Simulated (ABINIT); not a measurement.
AlN (P6_3mc), treated twice.

The database entry behind the starting cell differs from later determinations by our own check (inner coordinate u about 0.002 short), so it need not match the best structure at ambient conditions.

The structure is hexagonal, space group P6_3mc (No. 186). The conventional cell has a = 3.113 Å, b = 3.113 Å, c = 4.981 Å, α = 90.00°, β = 90.00°, γ = 120.00°. Nearest to Al lie 4 N at 1.89 Å. Nearest to N lie 4 Al at 1.89 Å. Farther neighbours and most contacts between anions are not listed.

```
Al N
1.0
     3.11300    0.00000    0.00000
    -1.55650    2.69594    0.00000
     0.00000    0.00000    4.98100
Al N
2 2
Direct
  0.33333 0.66667 0.00000
  0.66667 0.33333 0.50000
  0.33333 0.66667 0.38000
  0.66667 0.33333 0.88000
```

The cell and positions come from the Crystallography Open Database and are kept as given unless a step says otherwise.

The first (ABINIT, G0W0 on LDA, norm-conserving files, 6×6×4 mesh, 102 bands, screening to 125.2 eV, Godby-Needs plasmon pole) moved the gap on the mesh from 4.26 eV to 5.73 eV.

**Question.** What gap does the second give (ABINIT, G0W0 on LDA, norm-conserving files, 6×6×4 mesh, 237 bands, screening to 225.3 eV, Godby-Needs plasmon pole)?

5.84 eV, that is +0.10 eV from the first. More bands and a higher cutoff deepen the correlation part, unequally for the two edges.

Wall times in the study that this comes from, which may hold more runs than are used here (ABINIT, LDA, AlN, 4 atoms, k-mesh 6×6×4, cutoff 36 Ha), all on 4 MPI ranks of Arm Neoverse V2, shared host:

| run | bands | screening cutoff | frequencies | wall time |
| --- | --- | --- | --- | --- |
| SCF | – | – | – | 7.3 s |
| states at fixed density | 775 | – | – | 2.2 min |
| screening | 102 | 4.6 Ha | plasmon pole | 70 s |
| G0W0 self-energy | 102 | 4.6 Ha | plasmon pole | 14 s |
| screening | 237 | 8.3 Ha | plasmon pole | 6.4 min |
| G0W0 self-energy | 237 | 8.3 Ha | plasmon pole | 2.1 min |

Each time is that of one step. Some steps read the files of earlier runs, which need not all be listed here.

[Paths, hosts, dates, memory and timing lines, banners, echoed tables and standing remarks are left out of the program output.]

[Logs are printed without paths, hosts, clocks, repeated set-up lines and the standing remarks that a program may print on its own settings, such as how far it seeks lower states.]

[Runs of the session that timed out or met a known fault of the program may be left out.]

[Hosts, paths, dates, database ids (printed as entryN), source tags and the programs' standing remarks are cut or masked in the printed files.]

[G0W0 gaps are taken among the corrected bands and points alone; a level outside them can change the order at an edge.]

[Where the unnamed code stands beside ABINIT at settings called matched, ABINIT's density can come from a denser mesh and the files from another edition; pairs whose starting gaps differed by over 0.03 eV were left out, so agreement reads better than it is.]
